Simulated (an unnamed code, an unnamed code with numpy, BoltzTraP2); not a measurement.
# BaTe: polar coupling, polarons and model mobilities

Estimate the carrier mobilities of BaTe from masses, dielectric constants, phonons and deformation potentials. The cell was relaxed beforehand at this level; its volume lies 11.1 % over that of the starting entry.

Program: the unnamed code. Level of theory: DFT PBE, scalar-relativistic, plane waves, PAW. Results are calculated unless marked as measured.

The database entry behind the starting cell differs from later determinations by our own check (about 2.5 % short), so it need not match the best structure at ambient conditions.

### 1. The structure

Symmetry: Fm-3m, No. 225, cubic system. The conventional cell has a = 7.065 Å, b = 7.065 Å, c = 7.065 Å, α = 90.00°, β = 90.00°, γ = 90.00°. Ba has 6 Te at 3.53 Å nearest. Te has 6 Ba at 3.53 Å nearest. Farther neighbours and most contacts between anions are not listed.

### 2. Tight relaxation

The runs that follow take small differences, which need a base closer to rest than an ordinary relaxation gives.

Input file input.yaml:

```yaml
crystal:
  lattice:
    - [0.0, 3.5322558747, 3.5322558747]
    - [3.5322558747, 0.0, 3.5322558747]
    - [3.5322558747, 3.5322558747, 0.0]
  atoms:
    - { symbol: Ba, position: [0.0, 0.0, 0.0] }
    - { symbol: Te, position: [0.5, 0.5, 0.5] }
kpoints:
  mp_grid: { grid: [8, 8, 8] }
hamiltonian:
  xc: pbe
scf:
  occupations: { method: fixed }
output:
  forces: true
  stress: true
  eigenvalues: true
relax:
  adjacent_minimum: "off"
  f_tol: 0.001
  max_steps: 60
  cell: { stress_tol: 0.01 }
```

Started as:

```sh
> dft run input.yaml --threads 2 --pin off --max-ram 5120MiB --backend cpu --events-out ev --progress --plain --runs-dir out
```

Numbers of over 12 decimals in the logs are rounded to 6 here.

Log:

```text
Engine: dft, aarch64-unknown-linux-gnu
Pseudopotentials: kind: paw
Pseudopotential: Ba, paw, valence charge 10, recommended cutoff 420 eV (normal), Ba.paw
Pseudopotential: Te, paw, valence charge 16, recommended cutoff 420 eV (normal), Te.paw
Functional definition: PBE
  parameter kappa = 0.804
  parameter beta = 0.066725
  exchange = pbe_x(kappa = kappa, mu = beta*pi^2/3)
[...]
--- Relaxed structure (1 steps of the walk, 1 accepted, 1 SCFs on fresh bases) ---
  F+E_penalty+E_count = -12933.13805434 eV   max|allowed force component| = 4.654e-29 eV/Å   (the final SCF, on the basis selected at the relaxed cell)
  cell:  # Å, volume = 88.1427 Å³
    - [0.0, 3.5322558747, 3.5322558747]
    - [3.5322558747, 0.0, 3.5322558747]
    - [3.5322558747, 3.5322558747, 0.0]
  atoms:
    - { symbol: Ba, position: [0.0, 0.0, 0.0] }
    - { symbol: Te, position: [0.500000, 0.500000, 0.500000] }
[key lines of the parts left out:]
SCF converged after 7 iterations
Free energy (F): -12933.138054 eV
Fermi energy:    6.109701 eV
P = ⅓ Tr σ = -0.0002 GPa (-0.002 kbar)
```

Run time: 3.6 s. Hardware: 2 threads of Arm Neoverse V2, shared host; peak memory 0.38 GiB; 6.9 s of CPU time.

Little changed from the start: no atom moved by 0.005 Å and no cell edge by 0.1 %.

This step gave:

- free energy: -12933.1381 eV
- pressure: -2.28e-4 GPa
- energy per atom: -6466.5690 eV
- volume per atom: 44.07 Å³
- VBM k: 0, 0, 0
- CBM k: 0, -0.5, -0.5
- gap on the ground-state mesh: 1.655 eV
- direct gap on the ground-state mesh: 2.009 eV

### 3. Effective masses

Central differences along 13 directions give the curvature at each extremum. Two step lengths are used, which the caption names.

input.yaml, the sections that differ from step 2:

```yaml
scf:
  occupations: { method: gaussian, width: 0.01 }
  n_extra_bands: 8
output:
  eigenvalues: true
  eigenstates:
    kpoints:
      - [0.0, -0.5, -0.5]
      - [0.0, -0.495502592, -0.495502592]
      - [0.004497408, -0.5, -0.495502592]
      - [0.004497408, -0.495502592, -0.5]
      - [0.003180148, -0.496819852, -0.493639705]
      - [-0.003180148, -0.496819852, -0.5]
      - [0.003180148, -0.493639705, -0.496819852]
      - [-0.003180148, -0.5, -0.496819852]
      [... 98 more points cut here ...]
checkpoint:
  read: start.run
  write: ck
  compress: false
  write_wavefunctions: false
  write_every: 100000
# crystal, kpoints, hamiltonian: as in step 2
# relax: removed
```

Log:

```text
Warning: checkpoint.read: basis.xc_grid differs: saved 2, current 1 (points along each axis for each point of the dense box; where the key is left out runs that use forces, runs that use the stress, dielectric runs by a finite field, finite-displacement phonons, runs of phonons.displacement_patterns under a GGA or a meta-GGA, phonons by method: dfpt, dielectric runs by the response, runs on support functions, runs on [...]
[...]
--- Band table (eV; the first three rows and the last of 29) ---
  k-point 0: bands = [... 9 lower, -3.3220, 6.1097, 6.1097, 6.1097, 8.9810, 9.1308, 9.1308, 9.1308, ... 4 higher]
  k-point 1: bands = [... 9 lower, -3.2204, 5.6312, 5.9042, 5.9042, 9.1115, 9.3128, 9.3128, 9.6450, ... 4 higher]
  k-point 2: bands = [... 9 lower, -2.9845, 4.8317, 5.5131, 5.5131, 9.2597, 9.8012, 9.8012, 10.8581, ... 4 higher]
  k-point 28: bands = [... 9 lower, -2.9473, 4.9296, 5.2365, 5.2365, 9.6328, 9.6328, 10.9179, 11.1968, ... 4 higher]
[key lines of the parts left out:]
SCF converged after 3 iterations
Free energy (F): -12933.138065 eV
Fermi energy:    6.937263 eV
```

Wall time 5.8 s (2 threads); peak memory 0.36 GiB; 11 s of CPU time.

This step gave:

* gap: 1.655 eV
* least direct gap at the extrema: 2.009 eV

Principal masses from central differences at 0.008 and 0.03 1/Å; none where several bands meet, where no mass tensor could be fitted or where the gap at the point is too small for a parabola. Band extrema:

| band | point | k1 | k2 | k3 | valleys in the zone | degeneracy | E - E_VBM (eV) | direct gap there (eV) | m1 (m_e) | m2 (m_e) | m3 (m_e) | DOS mass of one valley (m_e) | conductivity mass (m_e) | non-parabolicity (1/eV) |
| --- | --- | --- | --- | --- | --- | --- | --- | --- | --- | --- | --- | --- | --- | --- |
| conduction | X | 0 | -0.5 | -0.5 | 3 | 1 | 1.655 | 2.009 | 0.282 | 0.282 | 1.33 | 0.473 | 0.382 | - |
| valence | Γ | 0 | 0 | 0 | 1 | 3 | 0 | 2.871 | - | - | - | - | - | - |

The refined gap is 1.655 eV, within a few meV of the value on the ground-state mesh. The valence top is threefold here, which spin–orbit coupling would split.

### 4. Deformation potentials

Levels of different cells share no zero. Differences between bands need none; single edges are taken against the potential at the nuclei and a deep semicore band.

This step: DFT PBE, scalar-relativistic, plane waves, PAW (unnamed code with numpy post-processing).

Numbers from this step:

- bulk modulus: 28.6 GPa
- conduction volume potential: 1.285 eV, from the deepest semicore band
- valence volume potential: -0.579 eV, from the deepest semicore band
- C11: 66.8 GPa
- C12: 9.6 GPa
- C44: 11.3 GPa
- shear deformation potential b: -0.701 eV (Bir-Pikus, valence band at Γ)
- shear deformation potential d: -1.843 eV (Bir-Pikus, valence band at Γ)
- Ξu of the X valleys: 0.054 eV, Herring-Vogt Xi_u of that conduction valley
- volume deformation potential of the gap: 1.864 eV, dE_gap/dlnV
- pressure coefficient of the gap: -65.1 meV/GPa

Central differences at +-0.005; hydro per unit volume strain; trig: xy = yz = xz; mean over a degenerate set; potential at the nuclei: smooth potential under a Gaussian of 0.2 Å, mean over atoms; neither reference gives absolute potentials. Deformation, by row:

| strain | band | point | kx (Å⁻¹) | ky (Å⁻¹) | kz (Å⁻¹) | dE/d(strain), from the electrostatic potential at the nuclei (eV) | the same from the deepest semicore band (eV) | lowest branch less the mean (eV) | highest branch less the mean (eV) |
| --- | --- | --- | --- | --- | --- | --- | --- | --- | --- |
| hydro | conduction | X | -0.889 | 0 | 0 | 3.371 | 1.285 | - | - |
| hydro | valence | Γ | 0 | 0 | 0 | 1.507 | -0.579 | 0 | 0 |
| zz | conduction | X | -0.889 | 0 | 0 | 3.35 | 1.279 | - | - |
| zz | conduction | X | 0 | 0 | -0.889 | 3.404 | 1.333 | - | - |
| zz | valence | Γ | 0 | 0 | 0 | 1.499 | -0.572 | -1.402 | 0.701 |
| trig | conduction | X | -0.889 | 0 | 0 | -0.01 | -0.012 | - | - |
| trig | valence | Γ | 0 | 0 | 0 | -0.002 | -0.005 | -6.386 | 3.193 |

One per cent more volume, by uniform scaling, moves the gap of 1.66 eV by +19 meV.

### 5. Linear response at Γ

Polar scattering is set by the two dielectric constants and the longitudinal optical modes, which linear response at the zone centre gives.

This step: DFT PBE, scalar-relativistic, plane waves, PAW (unnamed code).

input.yaml, the sections that differ from step 3:

```yaml
scf:
  occupations: { method: fixed }
output:
  eigenvalues: true
phonons:
  method: dfpt
  dielectric: true
  rigid_motions: translations
# crystal, kpoints, hamiltonian: as in step 3
# checkpoint: removed
```

Log:

```text
[...]
Crystal: 2 atoms, lattice volume = 88.143 Å³
Basis set: ecut = 420 eV, 1759 PW (Γ), exchange–correlation on 72×72×72 points (8 copies of the dense FFT grid, shifted against one another)
Bands: 17, of which v1, the nominal top of the filled ones, is band 13 counted from 1 (12 counted from 0)
Symmetry: 48 space group operations
k-points: 59 of 512 (irreducible under 8 space group operations, time reversal used)
[...]
optical modes at Γ + LO–TO along q̂ = [1.0000, 0.0000, 0.0000]:
      ω (cm⁻¹)  modes    IR ((D/Å)²/amu)
[...]
optical modes at Γ + LO–TO along q̂ = [0.0000, 1.0000, 0.0000]:
      ω (cm⁻¹)  modes    IR ((D/Å)²/amu)
         88.26      2             4.6546
        131.65      1             2.3273
  optical modes at Γ + LO–TO along q̂ = [0.0000, 0.0000, 1.0000]:
      ω (cm⁻¹)  modes    IR ((D/Å)²/amu)
         88.26      2             4.6546
        131.65      1             2.3273
[key lines of the parts left out:]
SCF converged after 6 iterations
Free energy (F): -12933.138054 eV
Fermi energy:    6.109701 eV
```

Wall time 48 s (2 threads); peak memory 0.68 GiB.

Numbers from this step:

```
CBM k         : -0.5, 0, -0.5
Γ frequencies : 0, 0, 0, 88.26, 88.26, 88.26 cm⁻¹ (negative: imaginary), no LO-TO term
point group   : m-3m
```

ε∞:

```
5.90 0.00 0.00
0.00 5.90 0.00
0.00 0.00 5.90
```

ε₀ (ions relaxed, fixed cell):

```
13.13  0.00  0.00
 0.00 13.13  0.00
 0.00  0.00 13.13
```

Born charge (rows field, columns displacement) (e), principal values of the symmetric part by kind of site:

| atom | atoms with these values | low | middle | high | mean |
| --- | --- | --- | --- | --- | --- |
| Ba1 | 1 | 2.58 | 2.58 | 2.58 | 2.58 |
| Te2 | 1 | -2.58 | -2.58 | -2.58 | -2.58 |

In full for Te2:

```
-2.58  0.00  0.00
 0.00 -2.58  0.00
 0.00  0.00 -2.58
```

Transverse modes. Infrared lines, with heights relative to the strongest:

| position (cm⁻¹) | label | IR intensity ((D/A)^2/amu), degenerate modes summed, relative |
| --- | --- | --- |
| 88 | T1u | 100 |

No LO-TO term; unit eigenvectors of the mass-weighted matrix. Modes at Γ, with each element's share of the kinetic energy:

| mode | frequency (cm⁻¹) | symmetry | Ba % | Te % |
| --- | --- | --- | --- | --- |
| 1 | 0.0 | T1u | 52 | 48 |
| 2 | 0.0 | T1u | 52 | 48 |
| 3 | 0.0 | T1u | 52 | 48 |
| 4 | 88.3 | T1u | 48 | 52 |
| 5 | 88.3 | T1u | 48 | 52 |
| 6 | 88.3 | T1u | 48 | 52 |

Displacements in mode 4 (88.3 cm⁻¹), the largest set to 1:
```
Ba1  0.00  0.00 -0.93
Te2  0.00  0.00  1.00
```

The ions raise the dielectric constant from 5.90 to 13.1, as means over the axes. At Γ itself the modes leave out the LO-TO term; with it the longitudinal polar modes lie above their transverse partners.

### 6. Models fed with these numbers

The masses and dielectric data now enter closed formulas: Feynman's polaron for polar coupling, and, with the potentials and the stiffness, relaxation times for acoustic, polar and impurity scattering.

This step: DFT PBE, scalar-relativistic, plane waves, PAW (unnamed code with numpy post-processing).

Numbers from this step:

```
electron hydrogenic level          : 30.2 meV, effective-mass donor or acceptor, conductivity mass and static constant
electron bohr radius               : 18.2 Å
hole hydrogenic level              : 53.3 meV, effective-mass donor or acceptor, conductivity mass and static constant
hole bohr radius                   : 10.3 Å
Fröhlich estimate of the gap shift : -67.3 meV, zero-point, weak-coupling estimate
Wannier exciton binding            : 95.4, 19.3 meV, with eps_inf and with eps_static
```

Parabolic valleys; elastic rates added, polar scattering with in-scattering (Rode's ladder). Holes at 300 K, model:

| n = N_ionised (cm^-3) | mobility (cm²/Vs) | \|S\| (uV/K) | conductivity (S/cm) | power factor (uW/cm K²) |
| --- | --- | --- | --- | --- |
| 1.00e15 | 28.7 | 1158 | 0.0046 | 0.00616 |
| 1.00e16 | 28.6 | 959 | 0.0459 | 0.0422 |
| 1.00e17 | 28.3 | 762 | 0.454 | 0.264 |
| 1.00e18 | 27.2 | 568 | 4.35 | 1.4 |
| 1.00e19 | 25.1 | 375 | 40.3 | 5.67 |
| 1.00e20 | 25.7 | 185 | 412 | 14.1 |

Isotropic Froehlich model, one effective LO mode; binding, v, w, mass and radius near 0 K, while the mobility takes v and w at 300 K. Polarons, by row:

| carrier | Froehlich alpha | alpha hw (meV) | Feynman binding energy (meV) | v | w | model mass v²/w² (band masses) | radius (Å) | Hellwarth mobility at 300 K (cm²/Vs) |
| --- | --- | --- | --- | --- | --- | --- | --- | --- |
| electron | 1.85 | 30.2 | 31.2 | 3.18 | 2.69 | 1.39 | 40.7 | 44.8 |
| hole | 2.27 | 37.1 | 38.5 | 3.24 | 2.63 | 1.52 | 29.7 | 19.3 |

300 K, model. Mobility, hole, mobility against carriers:

| carriers (cm^-3) | mobility, hole, mobility (cm²/Vs) |
| --- | --- |
| 1.0e15 | 28.7 |
| 1.0e16 | 28.6 |
| 1.0e17 | 28.3 |
| 1.0e18 | 27.2 |
| 1.0e19 | 25.1 |
| 1.0e20 | 25.7 |

Models at n = N_ionised = 1e16 cm^-3; no intervalley or optical deformation scattering. Electron mobility, Hellwarth polaron against temperature:

| temperature (K) | electron mobility, Hellwarth polaron (cm²/Vs) |
| --- | --- |
| 100 | 114 |
| 150 | 72.6 |
| 200 | 57.7 |
| 300 | 44.8 |
| 400 | 38.5 |
| 500 | 34.6 |
| 700 | 29.6 |

Models at n = N_ionised = 1e16 cm^-3; no intervalley or optical deformation scattering. Hole mobility against temperature; values in cm²/Vs:

| temperature (K) | Hellwarth polaron | acoustic | polar optical | impurity | total |
| --- | --- | --- | --- | --- | --- |
| 100 | 47.6 | 1.2e5 | 123 | 11400 | 117 |
| 150 | 30.6 | 67000 | 57.5 | 18500 | 56.6 |
| 200 | 24.5 | 43500 | 40.3 | 26400 | 40 |
| 300 | 19.3 | 23700 | 28.7 | 43700 | 28.6 |
| 400 | 16.7 | 15400 | 24.1 | 63000 | 24 |
| 500 | 15.1 | 11000 | 21.3 | 83900 | 21.2 |
| 700 | 13.1 | 6650 | 17.9 | 1.3e5 | 17.9 |

Formulas: α = (e²/4πε₀ħ)(1/ε∞ − 1/ε₀)√(m/2ħω) with the density-of-states mass of one valley; Feynman's variational v and w at temperature (Ōsaka), with Hellwarth's mobility on the conductivity mass; acoustic rate ∝ D² kT g(E)/C; Brooks–Herring impurities; elastic rates added at each energy, and the polar term solved with its in-scattering on Rode's ladder of energies E ± ħω; hydrogenic level 13.6 eV · m/ε₀² on the conductivity mass. The relaxation-time rows were computed again from the same inputs, since a first pass had left out the in-scattering and read low.

The models took:

| Quantity | Value |
| --- | --- |
| masses from | DFT PBE, scalar-relativistic, plane waves, PAW  |
| coupling from | DFT PBE, scalar-relativistic, plane waves, PAW  |
| ε∞ | 5.901  |
| ε static | 13.13  |
| LO energy | 16.32 meV, effective (Hellwarth-Biaggio B) |
| longitudinal modulus | 52.9 GPa |
| potential reference | deepest semicore band  |
| electron DOS mass | 0.473 m_e, one valley and band |
| electron conductivity mass | 0.382 m_e |
| electron valleys or bands | 3  |
| hole DOS mass | 0.712 m_e, one valley and band |
| hole conductivity mass | 0.675 m_e |
| hole valleys or bands | 3  |
| hole deformation potential | 0.58 eV (0.5 at least) |

### 7. Summary of results

* electron polaron: α = 1.85, binding 31.2 meV, Hellwarth mobility (polar modes) 44.8 cm²/Vs at 300 K
* hole polaron: α = 2.27, binding 38.5 meV, Hellwarth mobility (polar modes) 19.3 cm²/Vs at 300 K
* hole mobility, model, 300 K, 1e17 cm⁻³: 28.3 cm²/Vs
* electron hydrogenic level: 30.2 meV, effective-mass donor or acceptor, conductivity mass and static constant
* electron bohr radius: 18.2 Å
* hole hydrogenic level: 53.3 meV, effective-mass donor or acceptor, conductivity mass and static constant
* hole bohr radius: 10.3 Å
* Fröhlich estimate of the gap shift: -67.3 meV, zero-point, weak-coupling estimate
* Wannier exciton binding: 95.4, 19.3 meV, with eps_inf and with eps_static

The relaxation-time mobilities include in-scattering, computed again from the inputs after a first pass without it. Both carriers couple with intermediate strength, and form large polarons of raised mass. No relaxation-time mobility is given for the electron: the model takes no shear part into its acoustic potential for this edge. The continuum model cannot tell whether a carrier traps itself on a few atoms, as holes do in many halides and oxides. Two models stand side by side: the polaron model dresses the carrier and counts polar modes alone, while the relaxation-time model keeps the bare mass and adds acoustic and impurity scattering, so their mobilities need not agree. Hellwarth's formula also reads low where kT is well under the phonon energy, by about 3kT/2ħω. For holes at 300 K and 1e16 cm⁻³ the polar optical scattering limits the model's mobility. These are closed-form models on parabolic, isotropic bands, good for trends. They leave out intervalley, optical deformation and piezoelectric scattering, so where polar coupling is weak the mobilities can be several times too high, for holes up to ten times. Semilocal functionals usually give gaps that are too small, and light masses that are too light along with them. Spin–orbit coupling is left out, which can shift and split bands of the heavier elements.

[Launcher and loader lines and one remark on files are left out of these logs.]

[Logs are printed without paths, hosts, clocks, repeated set-up lines and the standing remarks that a program may print on its own settings, such as how far it seeks lower states.]

[Hosts, paths, dates, database ids (printed as entryN), source tags and the programs' standing remarks are cut or masked in the printed files.]
